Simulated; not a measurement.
# One crystal, many levels of theory: HfSiO4 (Hafnon), part 2 of 3

What gap does each level of theory give for HfSiO4 (Hafnon), and in what time?

Density functionals, hybrids and G0W0, plane waves, PAW. Known limits of the many-body steps: finite bands, screening cutoff and k mesh; no spin-orbit coupling in G0W0.

So far. Step 4 (PBE+SOC on the 6×6×6 mesh): Over mesh and listed points the gap is 5.447 eV, from k = (0.046, 0.046, -0.046) to k = (0.200, 0.300, 0.200). The least direct gap found is 5.811 eV, at k = (0.167, 0.167, 0.167). On the 6×6×6 mesh alone the same run gives 5.451 eV, so that mesh misses an edge of PBE+SOC: 5.451 − 5.447 = +0.004 eV. The pressure in this cell is 7 GPa; the cell is kept.

In doubt: masses and optical values from hybrid runs of this build are listed as unsure (steps 10, 11), which bears on the screening that GW takes from such a start.

### 6. HSE06 on the 4×4×4 mesh

HSE06 mixes in a quarter of exact exchange at short range.

This step: DFT, HSE06, plane waves, PAW; PAW set soft_1.

File input.yaml:

```yaml
crystal:
  lattice:
    - [-3.28625, 3.28625, 2.9816]
    - [3.28625, -3.28625, 2.9816]
    - [3.28625, 3.28625, -2.9816]
  atoms:
    - { symbol: Hf, position: [0.75, 0.25, 0.5] }
    - { symbol: Hf, position: [0.0, 0.0, 0.0] }
    - { symbol: Si, position: [0.25, 0.75, 0.5] }
    - { symbol: Si, position: [0.5, 0.5, 0.0] }
    - { symbol: O, position: [0.1353, 0.3198, 0.8155] }
    - { symbol: O, position: [0.0698, 0.7543, 0.6845] }
    - { symbol: O, position: [0.5043, 0.3198, 0.1845] }
    - { symbol: O, position: [0.0698, 0.3853, 0.3155] }
    - { symbol: O, position: [0.6147, 0.9302, 0.6845] }
    - { symbol: O, position: [0.6802, 0.8647, 0.1845] }
    - { symbol: O, position: [0.2457, 0.9302, 0.3155] }
    - { symbol: O, position: [0.6802, 0.4957, 0.8155] }
kpoints:
  mp_grid: { grid: [4, 4, 4] }
  band_path:
    path:
      - [0.0, 0.0, 0.0]
      - [0.0, 0.0, 0.5]
      - [-0.5, 0.5, 0.5]
      - [0.4557963, 0.4557963, -0.4557963]
      - [-0.4557963, 0.5442037, 0.4557963]
      - [0.25, 0.25, 0.25]
      - [0.0, 0.5, 0.0]
      - [0.04557963, 0.04557963, -0.04557963]
      - [0.2, 0.3, 0.2]
      - [0.1666666667, 0.1666666667, 0.1666666667]
    npoints: 1
hamiltonian:
  xc: hse06
  pseudopotentials: { kind: paw, paw: { folder: soft_1 } }
scf:
  occupations: { method: fixed }
  n_extra_bands: 8
output:
  eigenvalues: true
```

Run with:

```console
$ dft run input.yaml --threads 4 --pin off --max-ram 138240MiB --backend cuda --events-out ev --progress --plain --runs-dir out --devices 1 --max-vram 26GiB
```

Numbers of over 12 decimals in the logs are rounded to 6 here.

The log of the run:

```text
[...]
GPUs: using 1 of 1 available (devices: 1).
[...]
davidson cushion auto → on  (no smearing: the cushion is to keep the highest requested band from converging to the state above it; pin scf.eigensolver.cushion to override)
[...]
GPU FFT provider: cuFFT
GPU libraries: cuBLAS 13.8.2, cuFFT 12.4.0, cuSOLVER 12.3.4
Crystal: 12 atoms, lattice volume = 128.798 Å³
Basis set: ecut = 420 eV, 2513 PW (Γ)
[...]
Fermi energy:    8.208108 eV
[...]
--- Band table (eV; the first three rows and the last of 13) ---
  k-point 0: bands = [... 50 lower, 7.6151, 7.6601, 7.6601, 8.2081, 15.9426, 16.1919, 16.2892, 16.3583, ... 4 higher]
  k-point 1: bands = [... 50 lower, 7.3642, 7.5206, 7.6170, 7.9495, 15.7211, 15.7445, 16.2611, 16.3378, ... 4 higher]
  k-point 2: bands = [... 50 lower, 7.2617, 7.2617, 7.5901, 7.5901, 15.4999, 15.4999, 16.6454, 16.6454, ... 4 higher]
  k-point 12: bands = [... 50 lower, 7.0732, 7.0732, 7.3373, 7.3373, 16.3924, 16.3924, 16.7654, 16.7654, ... 4 higher]
[key lines of the parts left out:]
Free energy (F): -37274.496651 eV
```

Run time: 31 s. Hardware: 1 × NVIDIA H100 80GB HBM3 (shared by 3 runs) with 4 threads of AMD EPYC 7R13 (Zen 3), shared host; peak memory 1.5 GiB.

Numbers from this step:

* gap: 7.273 eV
* valence top at: k = (0.046, 0.046, -0.046)
* conduction bottom at: k = (0.200, 0.300, 0.200)
* least direct gap: 7.673 eV
* exact-exchange fraction: 0.25

Over mesh and listed points the gap is 7.273 eV, from k = (0.046, 0.046, -0.046) to k = (0.200, 0.300, 0.200). The least direct gap found is 7.673 eV, at k = (0.167, 0.167, 0.167). On the 4×4×4 mesh alone the same run gives 7.285 eV, so that mesh misses an edge of HSE06: 7.285 − 7.273 = +0.012 eV. HSE06 against PBE: 7.273 − 5.453 = +1.820 eV. The runs also differ in mesh (6×6×6 and 4×4×4), so how much of this comes from the functional alone is not known.

### 7. PBE0 on the 4×4×4 mesh

PBE0 mixes in a quarter of exact exchange at all distances.

This step: DFT, PBE0, plane waves, PAW; PAW set soft_1.

input.yaml: that of step 6 with these lines changed.

```diff
@@ -34,3 +34,3 @@
 hamiltonian:
-  xc: hse06
+  xc: pbe0
   pseudopotentials: { kind: paw, paw: { folder: soft_1 } }
```

The log of the run:

```text
[...]
GPUs: using 1 of 1 available (devices: 1).
[...]
GPU FFT provider: cuFFT
GPU libraries: cuBLAS 13.8.2, cuFFT 12.4.0, cuSOLVER 12.3.4
Crystal: 12 atoms, lattice volume = 128.798 Å³
Basis set: ecut = 420 eV, 2513 PW (Γ)
Bands: 62, of which v1, the nominal top of the filled ones, is band 54 counted from 1 (53 counted from 0)
Symmetry: 16 space group operations
[...]
k-points: 13 of 64
[...]
Fermi energy:    7.808318 eV
[...]
--- Band table (eV; the first three rows and the last of 13) ---
  k-point 0: bands = [... 50 lower, 7.2154, 7.2642, 7.2642, 7.8083, 16.3258, 16.5760, 16.6363, 16.7401, ... 4 higher]
  k-point 1: bands = [... 50 lower, 6.9637, 7.1239, 7.2191, 7.5489, 16.0997, 16.1205, 16.6389, 16.7167, ... 4 higher]
  k-point 2: bands = [... 50 lower, 6.8603, 6.8603, 7.1906, 7.1906, 15.8734, 15.8734, 17.0236, 17.0236, ... 4 higher]
  k-point 12: bands = [... 50 lower, 6.6727, 6.6727, 6.9368, 6.9368, 16.7807, 16.7807, 17.1427, 17.1427, ... 4 higher]
[key lines of the parts left out:]
Free energy (F): -37270.980397 eV
```

The job ended after 45 s (1 × NVIDIA H100 80GB HBM3 (shared by 3 runs) with 4 threads; peak memory 1.6 GiB; 84 s of CPU time).

Numbers from this step:

```
gap                     : 8.048 eV
valence top at          : k = (0.046, 0.046, -0.046)
conduction bottom at    : k = (0.200, 0.300, 0.200)
least direct gap        : 8.450 eV
exact-exchange fraction : 0.25
```

Over mesh and listed points the gap is 8.048 eV, from k = (0.046, 0.046, -0.046) to k = (0.200, 0.300, 0.200). The least direct gap found is 8.450 eV, at k = (0.167, 0.167, 0.167). On the 4×4×4 mesh alone the same run gives 8.060 eV, so that mesh misses an edge of PBE0: 8.060 − 8.048 = +0.012 eV. PBE0 against HSE06: 8.048 − 7.273 = +0.775 eV, with the same mesh, files and cutoff, and both edges at the same k points.

### 8. DDH-PBE0 on the 4×4×4 mesh

The input asks for a share of exact exchange of one over the crystal's ε∞, which the program works out first.

This step: DFT, dielectric-dependent PBE0 (fraction 1/eps_inf of PBE), plane waves, PAW; PAW set soft_1.

input.yaml: that of step 7 with these lines changed.

```diff
@@ -18,2 +18,3 @@
     - { symbol: O, position: [0.6802, 0.4957, 0.8155] }
+  host: atoms
 kpoints:
@@ -34,3 +35,6 @@
 hamiltonian:
-  xc: pbe0
+  xc:
+    exchange: pbe
+    correlation: pbe
+    exx: { coeff: inverse_dielectric }
   pseudopotentials: { kind: paw, paw: { folder: soft_1 } }
```

The log of the run:

```text
[...]
the fraction of exact exchange is that of a crystal of Hf2Si2O8
GPUs: using 1 of 1 available (devices: 1).
[...]
a weight of exact exchange comes from the crystal, and the text's number only plans the run
Solving k-mesh 4×4×4 for the fraction of exact exchange
[...]
Fermi energy:    7.779891 eV
[...]
--- Band table (eV; the first three rows and the last of 13) ---
  k-point 0: bands = [... 50 lower, 7.1861, 7.2361, 7.2361, 7.7799, 16.3440, 16.5937, 16.6523, 16.7576, ... 4 higher]
  k-point 1: bands = [... 50 lower, 6.9352, 7.0959, 7.1902, 7.5202, 16.1173, 16.1374, 16.6560, 16.7340, ... 4 higher]
  k-point 2: bands = [... 50 lower, 6.8312, 6.8312, 7.1616, 7.1616, 15.8902, 15.8902, 17.0409, 17.0409, ... 4 higher]
  k-point 12: bands = [... 50 lower, 6.6434, 6.6434, 6.9083, 6.9083, 16.7987, 16.7987, 17.1601, 17.1601, ... 4 higher]
[key lines of the parts left out:]
Free energy (F): -37270.948268 eV
```

It took 70 s on 1 × NVIDIA H100 80GB HBM3 (shared by 3 runs) with 4 threads; peak memory 1.9 GiB; 2.2 min of CPU time.

This step gave:

* gap: 8.093 eV
* valence top at: k = (0.046, 0.046, -0.046)
* conduction bottom at: k = (0.200, 0.300, 0.200)
* least direct gap: 8.496 eV
* exact-exchange fraction: 0.2543

Over mesh and listed points the gap is 8.093 eV, from k = (0.046, 0.046, -0.046) to k = (0.200, 0.300, 0.200). The least direct gap found is 8.496 eV, at k = (0.167, 0.167, 0.167). On the 4×4×4 mesh alone the same run gives 8.106 eV, so that mesh misses an edge of DDH-PBE0: 8.106 − 8.093 = +0.013 eV. DDH-PBE0 against PBE0: 8.093 − 8.048 = +0.045 eV, with the same mesh, files and cutoff, and both edges at the same k points.

### 9. G0W0@PBE, 4×4×4 mesh, 706 empty bands, screening to 180 eV, PAW set soft_1 files

G0W0 replaces the xc potential by a self-energy built once from the orbitals of the start. Levels are corrected in the window of bands that the input names, at points of the mesh.

This step: G0W0 on PBE, plane waves, PAW; PAW set soft_1.

File input.yaml:

```yaml
crystal:
  lattice:
    - [-3.28625, 3.28625, 2.9816]
    - [3.28625, -3.28625, 2.9816]
    - [3.28625, 3.28625, -2.9816]
  atoms:
    - { symbol: Hf, position: [0.75, 0.25, 0.5] }
    - { symbol: Hf, position: [0.0, 0.0, 0.0] }
    - { symbol: Si, position: [0.25, 0.75, 0.5] }
    - { symbol: Si, position: [0.5, 0.5, 0.0] }
    - { symbol: O, position: [0.1353, 0.3198, 0.8155] }
    - { symbol: O, position: [0.0698, 0.7543, 0.6845] }
    - { symbol: O, position: [0.5043, 0.3198, 0.1845] }
    - { symbol: O, position: [0.0698, 0.3853, 0.3155] }
    - { symbol: O, position: [0.6147, 0.9302, 0.6845] }
    - { symbol: O, position: [0.6802, 0.8647, 0.1845] }
    - { symbol: O, position: [0.2457, 0.9302, 0.3155] }
    - { symbol: O, position: [0.6802, 0.4957, 0.8155] }
kpoints:
  mp_grid: { grid: [4, 4, 4] }
hamiltonian:
  xc: pbe
  pseudopotentials: { kind: paw, paw: { folder: soft_1 } }
scf:
  occupations: { method: fixed }
gw:
  n_empty_bands: 706
  ecut_chi: 180.0
  qp_bands: [v4, c4]
  qp_kpoints: band_edges
  screening: { model: contour_deformation }
```

The log of the run:

```text
GPUs: using 1 of 1 available (devices: 1).
[...]
GPU FFT provider: cuFFT
GPU libraries: cuBLAS 13.8.2, cuFFT 12.4.0, cuSOLVER 12.3.4
Crystal: 12 atoms, lattice volume = 128.798 Å³
Basis set: ecut = 420 eV, 2513 PW (Γ)
Bands: 66, of which v1, the nominal top of the filled ones, is band 54 counted from 1 (53 counted from 0)
Symmetry: 16 space group operations
[...]
k-points: 13 of 64
[...]
0    58     15.7424   -12.6111    -4.9880   -18.6868  0.8187    16.8406    16.8300  root
[...]
11    55     15.3171   -11.9958    -4.8174   -17.8378  0.8144    16.3514    16.3416  root
    11    56     15.3171   -11.9958    -4.8174   -17.8378  0.8144    16.3514    16.3416  root
    11    57     16.1319   -12.3724    -5.0774   -18.5535  0.8169    17.2470    17.2356  root
    11    58     16.1319   -12.3724    -5.0774   -18.5535  0.8169    17.2470    17.2356  root
[key lines of the parts left out:]
SCF converged after 10 iterations
Free energy (F): -37273.374948 eV
Fermi energy:    9.442400 eV
```

The job ended after 50 s (1 × NVIDIA H100 80GB HBM3 (shared by 3 runs) with 4 threads; peak memory 2.7 GiB; 83 s of CPU time).

This step gave:

```yaml
bands_summed: 760
rpa_eps_infinity_on_this_mesh_eigenvalues: 3.681, 3.681, 3.883
plane_waves_in_the_screening_matrix: 679
g0w0_gap_over_the_corrected_points: 7.555 eV
k_of_the_valence_top: 0, 0, 0
k_of_the_conduction_bottom: 0, 0, -0.5
starting_gap_on_the_mesh: 5.472 eV
z_at_the_valence_top: 0.7746
z_at_the_conduction_bottom: 0.8224
least_direct_g0w0_gap_over_the_corrected_points: 8.033 eV
```

Over 12 of 13 irreducible mesh points the G0W0 gap is 7.555 eV, from k = Γ to k = (0.000, 0.000, -0.500). The PBE gap of this run on the mesh is 5.472 eV. The two states that bound the G0W0 gap lie that far apart at the start, so the correction of the gap is 7.555 − 5.472 = +2.083 eV.

### 10. G0W0@HSE06, 4×4×4 mesh, 328 empty bands, screening to 108 eV, PAW set soft_1 files

This step: G0W0 on HSE06, plane waves, PAW; PAW set soft_1.

input.yaml: that of step 9 with these lines changed.

```diff
@@ -21,3 +21,3 @@
 hamiltonian:
-  xc: pbe
+  xc: hse06
   pseudopotentials: { kind: paw, paw: { folder: soft_1 } }
@@ -26,4 +26,4 @@
 gw:
-  n_empty_bands: 706
-  ecut_chi: 180.0
+  n_empty_bands: 328
+  ecut_chi: 108
   qp_bands: [v4, c4]
```

The log of the run:

```text
GPUs: using 1 of 1 available (devices: 1).
[...]
GPU FFT provider: cuFFT
GPU libraries: cuBLAS 13.8.2, cuFFT 12.4.0, cuSOLVER 12.3.4
Crystal: 12 atoms, lattice volume = 128.798 Å³
Basis set: ecut = 420 eV, 2513 PW (Γ)
Bands: 66, of which v1, the nominal top of the filled ones, is band 54 counted from 1 (53 counted from 0)
Symmetry: 16 space group operations
[...]
k-points: 13 of 64
[...]
0    57     16.2893    -8.7422    -3.8964   -13.3039  0.8640    16.9566    16.9545  root
     0    58     16.3582   -12.2029    -4.4720   -17.6379  0.8475    17.3270    17.3213  root
[...]
12    55     16.3923   -12.5539    -4.4105   -17.9599  0.8373    17.3947    17.3878  root
    12    56     16.3923   -12.5539    -4.4105   -17.9599  0.8373    17.3947    17.3878  root
    12    57     16.7654   -11.9948    -4.2955   -17.2866  0.8522    17.7673    17.7616  root
    12    58     16.7654   -11.9948    -4.2955   -17.2866  0.8522    17.7673    17.7616  root
[key lines of the parts left out:]
Free energy (F): -37274.496651 eV
Fermi energy:    8.208209 eV
```

Run time: 55 s. Hardware: 1 × NVIDIA H100 80GB HBM3 (shared by 3 runs) with 4 threads; peak memory 2.2 GiB; 88 s of CPU time.

Numbers from this step:

| Property | Result |
| --- | --- |
| bands summed | 382 |
| RPA ε∞ on this mesh (eigenvalues) | 3.093, 3.093, 3.257 |
| plane waves in the screening matrix | 345 |
| G0W0 gap over the corrected points | 8.250 eV |
| k of the valence top | 0, 0, 0 |
| k of the conduction bottom | 0, 0, -0.5 |
| starting gap on the mesh | 7.285 eV |
| Z at the valence top | 0.8108 |
| Z at the conduction bottom | 0.8511 |
| least direct G0W0 gap over the corrected points | 8.741 eV |

Over all 13 irreducible mesh points the G0W0 gap is 8.250 eV, from k = Γ to k = (0.000, 0.000, -0.500). The HSE06 gap of this run on the mesh is 7.285 eV. Other states bound it: the two that bound the G0W0 gap lie 7.292 eV apart in HSE06, so state for state the correction is 8.250 − 7.292 = +0.958 eV, while gap against gap it is 8.250 − 7.285 = +0.965 eV. G0W0@HSE06 against G0W0@PBE with 382 bands (a further run, in the table below): 8.250 − 7.472 = +0.778 eV, with the same mesh, files and cutoffs, and both edges at the same k points.

### 11. G0W0@PBE0, 4×4×4 mesh, 328 empty bands, screening to 108 eV, PAW set soft_1 files

This step: G0W0 on PBE0, plane waves, PAW; PAW set soft_1.

input.yaml: that of step 10 with these lines changed.

```diff
@@ -21,3 +21,3 @@
 hamiltonian:
-  xc: hse06
+  xc: pbe0
   pseudopotentials: { kind: paw, paw: { folder: soft_1 } }
```

The log of the run:

```text
GPUs: using 1 of 1 available (devices: 1).
[...]
GPU FFT provider: cuFFT
GPU libraries: cuBLAS 13.8.2, cuFFT 12.4.0, cuSOLVER 12.3.4
Crystal: 12 atoms, lattice volume = 128.798 Å³
Basis set: ecut = 420 eV, 2513 PW (Γ)
Bands: 66, of which v1, the nominal top of the filled ones, is band 54 counted from 1 (53 counted from 0)
Symmetry: 16 space group operations
[...]
k-points: 13 of 64
[...]
0    57     16.6363    -8.7269    -3.8012   -12.9401  0.8703    17.0490    17.0483  root
     0    58     16.7401   -12.1774    -4.3525   -17.2139  0.8551    17.4266    17.4241  root
[...]
12    55     16.7807   -12.5295    -4.2859   -17.5333  0.8458    17.5016    17.4985  root
    12    56     16.7807   -12.5295    -4.2859   -17.5333  0.8458    17.5016    17.4985  root
    12    57     17.1427   -11.9604    -4.1820   -16.8615  0.8593    17.8643    17.8618  root
    12    58     17.1427   -11.9604    -4.1820   -16.8615  0.8593    17.8643    17.8618  root
[key lines of the parts left out:]
Free energy (F): -37270.980397 eV
Fermi energy:    7.808296 eV
```

Wall time 69 s (1 × NVIDIA H100 80GB HBM3 (shared by 3 runs) with 4 threads); peak memory 2.2 GiB.

This step gave:

```yaml
bands_summed: 382
rpa_eps_infinity_on_this_mesh_eigenvalues: 2.975, 2.975, 3.129
plane_waves_in_the_screening_matrix: 345
g0w0_gap_over_the_corrected_points: 8.472 eV
k_of_the_valence_top: 0, 0, 0
k_of_the_conduction_bottom: 0, 0, -0.5
starting_gap_on_the_mesh: 8.061 eV
z_at_the_valence_top: 0.8195
z_at_the_conduction_bottom: 0.8586
least_direct_g0w0_gap_over_the_corrected_points: 8.964 eV
```

Over all 13 irreducible mesh points the G0W0 gap is 8.472 eV, from k = Γ to k = (0.000, 0.000, -0.500). The PBE0 gap of this run on the mesh is 8.061 eV. Other states bound it: the two that bound the G0W0 gap lie 8.065 eV apart in PBE0, so state for state the correction is 8.472 − 8.065 = +0.407 eV, while gap against gap it is 8.472 − 8.061 = +0.411 eV. G0W0@PBE0 against G0W0@HSE06 with 382 bands: 8.472 − 8.250 = +0.222 eV, with the same mesh, files and cutoffs, and both edges at the same k points.

(Continued in part 3 of 3.)

[Paths, hosts, dates, memory and timing lines, banners, echoed tables and standing remarks are left out of the program output.]

[Logs are printed without paths, hosts, clocks, repeated set-up lines and the standing remarks that a program may print on its own settings, such as how far it seeks lower states.]

[Runs of the session that timed out or met a known fault of the program may be left out.]

[Cells called generated may have been cut or substituted from an entry of the Crystallography Open Database or the Materials Project.]

[Hosts, paths, dates, database ids (printed as entryN), source tags and the programs' standing remarks are cut or masked in the printed files.]

[Where an RPA ε∞ is given, it is that of the G0W0 mesh and is not shown converged in it. Names of k-points follow the symmetry that the program found, which can be lower than the space group named. Band edges on a path are those of the sampled points; other points can move an edge, and change direct to indirect where valleys lie close.]

[Hybrid gaps are those of their k-mesh and are not shown converged in it.]
